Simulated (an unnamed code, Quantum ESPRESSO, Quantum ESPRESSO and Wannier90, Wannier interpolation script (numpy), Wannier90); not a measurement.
# FeNi: intrinsic Hall effects

How large a transverse current does the Berry curvature of FeNi drive, and how does it follow the filling?

Program: Quantum ESPRESSO and Wannier90. Level of theory: PBE, plane waves, spinors with spin–orbit coupling; Wannier interpolation. Results are calculated unless marked as measured.

**1. Set-up**

The structure is tetragonal, space group P4/mmm (No. 123). The conventional cell has a = 2.533 Å, b = 2.533 Å, c = 3.582 Å, α = 90.00°, β = 90.00°, γ = 90.00°. Nearest to Fe lie 8 Ni at 2.53 Å and 4 Fe at 2.53 Å. Ni has 8 Fe at 2.53 Å and 4 Ni at 2.53 Å nearest. Farther neighbours are not listed.

The cell is taken from the Crystallography Open Database. 

**2. The state with spin–orbit coupling**

Anomalous and spin Hall currents need spin–orbit coupling here, so the states are spinors from the start. The run fixes the density and the energy scale for the windows of the Wannier step. With the coupling on, the direction of the moments lowers the symmetry and decides which components may be finite.

Starting order: parallel moments, majority spin along (1.00, 0.00, 0.00).

Contents of scf.in:

```
&control
  calculation = 'scf', prefix = 'w', outdir = './tmp', pseudo_dir = './pseudo'
/
&system
  ibrav = 0, nat = 2, ntyp = 2
  ecutwfc = 83
  occupations = 'smearing', smearing = 'fd', degauss = 0.003675
  nbnd = 55
  noncolin = .true., lspinorb = .true.
  starting_magnetization(1) = 0.262, angle1(1) = 90.0000, angle2(1) = 0.0000
  starting_magnetization(2) = 0.067, angle1(2) = 90.0000, angle2(2) = 0.0000
/
&electrons
  conv_thr = 1e-09, mixing_beta = 0.4, mixing_mode = 'plain', electron_maxstep = 100
/
CELL_PARAMETERS angstrom
 2.53300000 0.00000000 0.00000000
 0.00000000 2.53300000 0.00000000
 0.00000000 0.00000000 3.58200000
ATOMIC_SPECIES
 Fe 1.0 Fe.upf
 Ni 1.0 Ni.upf
ATOMIC_POSITIONS crystal
 Fe 0.00000000 0.00000000 0.00000000
 Ni 0.50000000 0.50000000 0.50000000
K_POINTS automatic
 8 8 6 0 0 0
```

On the command line:

```sh
$ OMP_NUM_THREADS=1 mpirun -n 4 pw.x -nk 4 -in scf.in > scf.out
```

The program printed:

```text
[excerpt: banner, timings and solver notes left out]
Program PWSCF v.7.5 starts
     bravais-lattice index     =            0
     lattice parameter (alat)  =       4.7867  a.u.
     unit-cell volume          =     155.0931 (a.u.)^3
     number of atoms/cell      =            2
     number of atomic types    =            2
     number of electrons       =        34.00
     number of Kohn-Sham states=           55
     kinetic-energy cutoff     =      83.0000  Ry
     charge density cutoff     =     332.0000  Ry
     scf convergence threshold =      1.0E-09
     mixing beta               =       0.4000
     number of iterations used =            8  plain     mixing
     Exchange-correlation= PBE
                           (   1   4   3   4   0   0   0)
     Noncollinear calculation with spin-orbit
     celldm(1)=   4.786676  celldm(2)=   0.000000  celldm(3)=   0.000000
     celldm(4)=   0.000000  celldm(5)=   0.000000  celldm(6)=   0.000000
     crystal axes: (cart. coord. in units of alat)
               a(1) = (   1.000000   0.000000   0.000000 )
               a(2) = (   0.000000   1.000000   0.000000 )
               a(3) = (   0.000000   0.000000   1.414133 )
     reciprocal axes: (cart. coord. in units 2 pi/alat)
               b(1) = (  1.000000  0.000000  0.000000 )
               b(2) = (  0.000000  1.000000  0.000000 )
               b(3) = (  0.000000  0.000000  0.707147 )
     PseudoPot. # 1 for Fe read from file:
     ./pseudo/Fe.upf
     Pseudo is Norm-conserving + core correction, Zval = 16.0
     Generated using ONCVPSP code by D. R. Hamann
     PseudoPot. # 2 for Ni read from file:
     ./pseudo/Ni.upf
     Pseudo is Norm-conserving + core correction, Zval = 18.0
     Generated using ONCVPSP code by D. R. Hamann
     atomic species   valence    mass     pseudopotential
     Fe               16.00     1.00000     Fe( 1.00)
     Ni               18.00     1.00000     Ni( 1.00)
      8 Sym. Ops., with inversion, found
   Cartesian axes
     site n.     atom                  positions (alat units)
         1        Fe     tau(   1) = (   0.0000000   0.0000000   0.0000000  )
         2        Ni     tau(   2) = (   0.5000000   0.5000000   0.7070667  )
     number of k points=   100  Fermi-Dirac smearing, width (Ry)=  0.0037
     Number of k-points >= 100: set verbosity='high' to print them.
     Dense  grid:    15735 G-vectors     FFT dimensions: (  27,  27,  40)
     Estimated max dynamical RAM per process >     136.85 MB
[... cut ...]
     estimated scf accuracy    <          1.5E-09 Ry
     total magnetization       =     3.40     0.00     0.00 Bohr mag/cell
     absolute magnetization    =     3.71 Bohr mag/cell
     iteration # 13     ecut=    83.00 Ry     beta= 0.40
 ==============================================================================
     atom number    1 relative position :    0.0000   0.0000   0.0000
     charge :    14.489442  (integrated on a sphere of radius 0.412)
     magnetization :          2.784462    0.000000    0.000000
     magnetization/charge:    0.192172    0.000000    0.000000
     polar coord.: r, theta, phi [deg] :     2.784462   90.000000    0.000000
 ==============================================================================
 ==============================================================================
     atom number    2 relative position :    0.5000   0.5000   0.7071
     charge :    16.817993  (integrated on a sphere of radius 0.412)
     magnetization :          0.710943   -0.000000   -0.000000
     magnetization/charge:    0.042273   -0.000000   -0.000000
     polar coord.: r, theta, phi [deg] :     0.710943   90.000000   -0.000000
 ==============================================================================
     End of self-consistent calculation
     Number of k-points >= 100: set verbosity='high' to print the bands.
     the Fermi energy is    18.0055 ev
!    total energy              =    -586.19190359 Ry
     estimated scf accuracy    <          1.3E-10 Ry
     smearing contrib. (-TS)   =      -0.00080046 Ry
     internal energy E=F+TS    =    -586.19110313 Ry
     The total energy is F=E-TS. E is the sum of the following terms:
     one-electron contribution =    -273.73877396 Ry
     hartree contribution      =     158.11019166 Ry
     xc contribution           =     -78.41298933 Ry
     ewald contribution        =    -392.14953150 Ry
     total magnetization       =     3.40     0.00    -0.00 Bohr mag/cell
     absolute magnetization    =     3.71 Bohr mag/cell
     convergence has been achieved in  13 iterations
     XML data file, charge density, pseudopotentials, collected wavefunctions
     Called by init_run:
     Called by electrons:
     Called by c_bands:
     Called by *egterg:
     Called by h_psi:
                                        0.00s GPU  (    1150 calls)
     General routines
     Parallel routines
=------------------------------------------------------------------------------=
   JOB DONE.
=------------------------------------------------------------------------------=
=------------------------------------------------------------------------------=
   JOB DONE.
=------------------------------------------------------------------------------=
```

The job ended after 3.2 min (4 MPI ranks of Arm Neoverse N1, shared host).

Read from the output:

| Quantity | Value |
| --- | --- |
| Fermi energy | 18.01 eV |
| magnetization | 3.4, 0, 0 μB |
| absolute magnetization | 3.71 μB |

Spin moment in the sphere by atom:

```csv
atom,x (μB),y (μB),z (μB),size
Fe1,2.78,0.00,0.00,2.78
Ni2,0.71,0.00,0.00,0.71
```

The run ends ferromagnetic, in the typed pattern.

**3. States along a path**

A path that lies mostly off the mesh serves as the test of the interpolation.

Contents of bands.in:

```
&control
  calculation = 'bands', prefix = 'w', outdir = './tmp', pseudo_dir = './pseudo', verbosity = 'low'
/
&system
  ibrav = 0, nat = 2, ntyp = 2
  ecutwfc = 83
  occupations = 'smearing', smearing = 'fd', degauss = 0.003675
  nbnd = 55
  noncolin = .true., lspinorb = .true.
  starting_magnetization(1) = 0.262, angle1(1) = 90.0000, angle2(1) = 0.0000
  starting_magnetization(2) = 0.067, angle1(2) = 90.0000, angle2(2) = 0.0000
/
&electrons
  conv_thr = 1e-09, mixing_beta = 0.4, mixing_mode = 'plain', electron_maxstep = 100, diago_full_acc = .true.
/
CELL_PARAMETERS angstrom
 2.53300000 0.00000000 0.00000000
 0.00000000 2.53300000 0.00000000
 0.00000000 0.00000000 3.58200000
ATOMIC_SPECIES
 Fe 1.0 Fe.upf
 Ni 1.0 Ni.upf
ATOMIC_POSITIONS crystal
 Fe 0.00000000 0.00000000 0.00000000
 Ni 0.50000000 0.50000000 0.50000000
K_POINTS crystal_b
6
 0.00000000 0.00000000 0.00000000 10
 0.00000000 0.50000000 0.00000000 10
 0.50000000 0.50000000 0.00000000 10
 0.00000000 0.00000000 0.00000000 10
 0.00000000 0.00000000 0.50000000 10
 0.00000000 0.50000000 0.50000000 10
```

On the command line:

```sh
$ OMP_NUM_THREADS=1 mpirun -n 4 pw.x -nk 4 -in bands.in > bands.out
```

The program printed:

```text
[excerpt: banner, timings and solver notes left out]
[banner, memory and clock lines left out]
     bravais-lattice index     =            0
     lattice parameter (alat)  =       4.7867  a.u.
     unit-cell volume          =     155.0931 (a.u.)^3
     number of atoms/cell      =            2
     number of atomic types    =            2
     number of electrons       =        34.00
     number of Kohn-Sham states=           55
     kinetic-energy cutoff     =      83.0000  Ry
     charge density cutoff     =     332.0000  Ry
     Exchange-correlation= PBE
[...]
-85.6279 -84.7971 -70.4415 -67.4245 -47.2977 -46.9867 -45.3473 -44.9114
   -44.6053 -44.4496 -37.3187 -36.6204 -36.1682 -33.8184 -33.1698 -32.9967
    12.8004  13.2067  13.9325  14.0228  15.1026  15.2046  15.4135  15.4236
    16.5186  16.5971  16.8742  17.1568  17.2362  17.2817  17.3067  17.6044
    17.6102  17.6736  17.7246  17.7433  18.6689  19.6278  19.7945  19.9876
    23.4366  23.9447  24.6772  25.1478  38.5788  38.7446  38.8390  38.9860
    41.1117  41.1536  41.3825  41.5879  42.2226  42.3673  42.7092
     XML data file, pseudopotentials, collected wavefunctions
                                        0.00s GPU  (     505 calls)
                                        0.00s GPU  (     505 calls)
```

Run time: 49 s. Hardware: 4 MPI ranks; 3.3 min of CPU time.

**4. Non-self-consistent run**

This interface needs every point of a uniform mesh, without symmetry, and many empty states for the outer window.

Contents of nscf.in:

```
&control
  calculation = 'nscf', prefix = 'w', outdir = './tmp', pseudo_dir = './pseudo', verbosity = 'low'
/
&system
  ibrav = 0, nat = 2, ntyp = 2
  ecutwfc = 83
  occupations = 'smearing', smearing = 'fd', degauss = 0.003675
  nbnd = 90
  noncolin = .true., lspinorb = .true.
  starting_magnetization(1) = 0.262, angle1(1) = 90.0000, angle2(1) = 0.0000
  starting_magnetization(2) = 0.067, angle1(2) = 90.0000, angle2(2) = 0.0000
  nosym = .true., noinv = .true.
/
&electrons
  conv_thr = 1e-09, mixing_beta = 0.4, mixing_mode = 'plain', electron_maxstep = 100, diago_full_acc = .true.
/
CELL_PARAMETERS angstrom
 2.53300000 0.00000000 0.00000000
 0.00000000 2.53300000 0.00000000
 0.00000000 0.00000000 3.58200000
ATOMIC_SPECIES
 Fe 1.0 Fe.upf
 Ni 1.0 Ni.upf
ATOMIC_POSITIONS crystal
 Fe 0.00000000 0.00000000 0.00000000
 Ni 0.50000000 0.50000000 0.50000000
K_POINTS crystal
100
 0.0000000000 0.0000000000 0.0000000000 0.01000000
 0.0000000000 0.0000000000 0.2500000000 0.01000000
 0.0000000000 0.0000000000 0.5000000000 0.01000000
 ... (the rest of the uniform mesh)
```

On the command line:

```sh
$ OMP_NUM_THREADS=1 mpirun -n 4 pw.x -nk 4 -in nscf.in > nscf.out
```

The program printed:

```text
[excerpt: banner, timings and solver notes left out]
[banner, memory and clock lines left out]
     bravais-lattice index     =            0
     lattice parameter (alat)  =       4.7867  a.u.
     unit-cell volume          =     155.0931 (a.u.)^3
     number of atoms/cell      =            2
     number of atomic types    =            2
     number of electrons       =        34.00
     number of Kohn-Sham states=           90
     kinetic-energy cutoff     =      83.0000  Ry
     charge density cutoff     =     332.0000  Ry
[...]
new r_m :   0.4125 (alat units)  1.9744 (a.u.) for type    2
     The potential is recalculated from file :
     ./tmp/w.save/charge-density
     Starting wfcs are   40 randomized atomic wfcs +   50 random wfcs
     Band Structure Calculation
     End of band structure calculation
     Number of k-points >= 100: set verbosity='high' to print the bands.
     the Fermi energy is    18.0836 ev
     (compare with:    18.0055 eV, computed in scf)
     XML data file, pseudopotentials, collected wavefunctions
                                        0.00s GPU  (     915 calls)
                                        0.00s GPU  (     915 calls)
```

It took 3.3 min on 4 MPI ranks; 13 min of CPU time.

**5. Overlaps, projections and spin matrices**

Overlaps between neighbouring points give spreads and the position operator; the spin matrices serve the spin current.

Contents of pw2wan.in:

```
&inputpp
  outdir = './tmp', prefix = 'w', seedname = 'w'
  write_mmn = .true., write_amn = .true., write_spn = .true., spn_formatted = .true.
/
```

On the command line:

```sh
$ OMP_NUM_THREADS=1 mpirun -n 4 pw2wannier90.x -in pw2wan.in > pw2wannier90.out
```

The program printed:

```text
[excerpt: banner, timings and solver notes left out]
[banner, memory and clock lines left out]
     Reading nscf_save data
     ./tmp/w.save/
     IMPORTANT: XC functional enforced from input :
     Exchange-correlation= PBE
                           (   1   4   3   4   0   0   0)
     Any further DFT definition will be discarded
     Please, verify this is what you really want
     Reading collected, re-writing distributed wavefunctions
      Spin CASE ( non-collinear )
  Wannier mode is: standalone
  -----------------
  *** Reading nnkp
  -----------------
[...]
0.000000    0.000000    0.000000  1  1  1    1.000000
[... cut ...]
  *** Compute  A projections
  Number of local k points =      100
  AMN calculated
  ---------------
  *** Compute  M
  ---------------
  Number of local k points =      100
  MMN calculated
  ------------------
  *** Compute  Spin
  ------------------
  Number of local k points =      100
  SPIN calculated
  *** Orbital terms are not computed
  *** SHC terms are not computed
  ----------------
  *** Write bands
  ----------------
  *** Plot info is not printed
  *** Parity info is not printed
  ------------
  *** Stop pp
  ------------
     Internal routines:
     Internal routines:
```

Elapsed: 47 s, on 4 MPI ranks.

**6. Wannier90**

The subspace is chosen for smoothness across the zone with the frozen states kept; with no localisation steps the functions are the projections of the trial orbitals on that subspace.

Contents of w.win:

```
num_wann = 36
num_bands = 74
exclude_bands = 1-16
dis_win_max = 69.92
dis_froz_max = 21.01
dis_num_iter = 100
dis_conv_tol = 1e-7
dis_mix_ratio = 0.8
num_iter = 0
conv_tol = 1e-6
conv_window = 4
num_print_cycles = 50
guiding_centres = true
spinors = true
spn_formatted = true
write_u_matrices = true
begin projections
f=0.000000,0.000000,0.000000:s;p;d
f=0.500000,0.500000,0.500000:s;p;d
end projections
begin unit_cell_cart
ang
 2.53300000 0.00000000 0.00000000
 0.00000000 2.53300000 0.00000000
 0.00000000 0.00000000 3.58200000
end unit_cell_cart
begin atoms_frac
Fe 0.00000000 0.00000000 0.00000000
Ni 0.50000000 0.50000000 0.50000000
end atoms_frac
mp_grid = 5 5 4
begin kpoints
 0.0000000000 0.0000000000 0.0000000000
 0.0000000000 0.0000000000 0.2500000000
 0.0000000000 0.0000000000 0.5000000000
 ... (the rest of the uniform mesh)
end kpoints
```

On the command line:

```sh
$ OMP_NUM_THREADS=1 mpirun -n 4 wannier90.x w > wannier90.out
```

The program printed:

```text
[excerpt: banners, tables of k-points and intermediate centres left out]
                                    SYSTEM
                                    ------
                              Lattice Vectors (Ang)
                    a_1     2.533000   0.000000   0.000000
                    a_2     0.000000   2.533000   0.000000
                    a_3     0.000000   0.000000   3.582000
                   Unit Cell Volume:      22.98243  (Ang^3)
                        Reciprocal-Space Vectors (Ang^-1)
                    b_1     2.480531   0.000000   0.000000
                    b_2     0.000000   2.480531   0.000000
                    b_3     0.000000   0.000000   1.754100
 *----------------------------------------------------------------------------*
 |   Site       Fractional Coordinate          Cartesian Coordinate (Ang)     |
 +----------------------------------------------------------------------------+
 | fe   1   0.00000   0.00000   0.00000   |    0.00000   0.00000   0.00000    |
 | ni   1   0.50000   0.50000   0.50000   |    1.26650   1.26650   1.79100    |
 *----------------------------------------------------------------------------*
                                ------------
                                K-POINT GRID
                                ------------
             Grid size =  5 x  5 x  4      Total points =  100
 *---------------------------------- MAIN ------------------------------------*
 |  Number of Wannier Functions               :                36             |
 |  Number of Objective Wannier Functions     :                36             |
 |  Number of input Bloch states              :                74             |
[... cut ...]
  WF centre and spread    4  (  0.000000, -0.000000,  0.000000 )     1.56081311
  WF centre and spread    5  (  0.000000,  0.000000,  0.000000 )     1.53316307
  WF centre and spread    6  (  0.000000, -0.000000,  0.000000 )     1.53316307
  WF centre and spread    7  ( -0.000000, -0.000000,  0.000000 )     1.53316803
  WF centre and spread    8  ( -0.000000,  0.000000, -0.000000 )     1.53316803
  WF centre and spread    9  ( -0.000000, -0.000000, -0.000000 )     0.55145291
  WF centre and spread   10  (  0.000000, -0.000000,  0.000000 )     0.55145291
  WF centre and spread   11  ( -0.000000,  0.000000,  0.000000 )     0.53733165
  WF centre and spread   12  (  0.000000,  0.000000, -0.000000 )     0.53733165
  WF centre and spread   13  (  0.000000,  0.000000,  0.000000 )     0.53733932
  WF centre and spread   14  (  0.000000, -0.000000, -0.000000 )     0.53733932
  WF centre and spread   15  (  0.000000, -0.000000, -0.000000 )     0.53495933
  WF centre and spread   16  (  0.000000,  0.000000,  0.000000 )     0.53495933
  WF centre and spread   17  ( -0.000000,  0.000000,  0.000000 )     0.54798603
  WF centre and spread   18  ( -0.000000, -0.000000, -0.000000 )     0.54798603
  WF centre and spread   19  (  1.266500,  1.266500,  1.791000 )     1.49672412
  WF centre and spread   20  (  1.266500,  1.266500,  1.791000 )     1.49672412
  WF centre and spread   21  (  1.266500,  1.266500,  1.791000 )     1.44544071
  WF centre and spread   22  (  1.266500,  1.266500,  1.791000 )     1.44544071
  WF centre and spread   23  (  1.266500,  1.266500,  1.791000 )     1.42389793
  WF centre and spread   24  (  1.266500,  1.266500,  1.791000 )     1.42389793
  WF centre and spread   25  (  1.266500,  1.266500,  1.791000 )     1.42389870
  WF centre and spread   26  (  1.266500,  1.266500,  1.791000 )     1.42389870
  WF centre and spread   27  (  1.266500,  1.266500,  1.791000 )     0.48240003
  WF centre and spread   28  (  1.266500,  1.266500,  1.791000 )     0.48240003
  WF centre and spread   29  (  1.266500,  1.266500,  1.791000 )     0.48623962
  WF centre and spread   30  (  1.266500,  1.266500,  1.791000 )     0.48623962
  WF centre and spread   31  (  1.266500,  1.266500,  1.791000 )     0.48624154
  WF centre and spread   32  (  1.266500,  1.266500,  1.791000 )     0.48624154
  WF centre and spread   33  (  1.266500,  1.266500,  1.791000 )     0.47626591
  WF centre and spread   34  (  1.266500,  1.266500,  1.791000 )     0.47626591
  WF centre and spread   35  (  1.266500,  1.266500,  1.791000 )     0.48656461
  WF centre and spread   36  (  1.266500,  1.266500,  1.791000 )     0.48656461
  Sum of centres and spreads ( 22.797000, 22.797000, 32.238000 )    34.32376272
         Spreads (Ang^2)       Omega I      =    18.646458897
        ================       Omega D      =     0.000007521
                               Omega OD     =    15.677296299
    Final Spread (Ang^2)       Omega Total  =    34.323762718
 Writing checkpoint file w.chk... done
 *---------------------------------------------------------------------------*
 |                               PLOTTING                                    |
 *---------------------------------------------------------------------------*
 *===========================================================================*
 *===========================================================================*
 All done: wannier90 exiting
```

Hardware: 4 MPI ranks.

Numbers from this step:

* gauge-invariant spread: 18.65 Å²
* diagonal spread: 7.52e-6 Å²
* off-diagonal spread: 15.68 Å²
* total spread: 34.32 Å²

[end of part 1 of 3]

[Logs and program files are shortened in this print: banners, set-up blocks, solver, clock and traceback lines can be left out without a mark of their own.]

[Logs are printed without paths, hosts, clocks, repeated set-up lines and the standing remarks that a program may print on its own settings, such as how far it seeks lower states.]

[Hosts, paths, dates, database ids (printed as entryN), source tags and the programs' standing remarks are cut or masked in the printed files.]

[Where a cell is said to come from a database of computed structures, the database is the Materials Project.]

[Lattice constants of own cells that a recipe calls measured were typed without a cited source.]
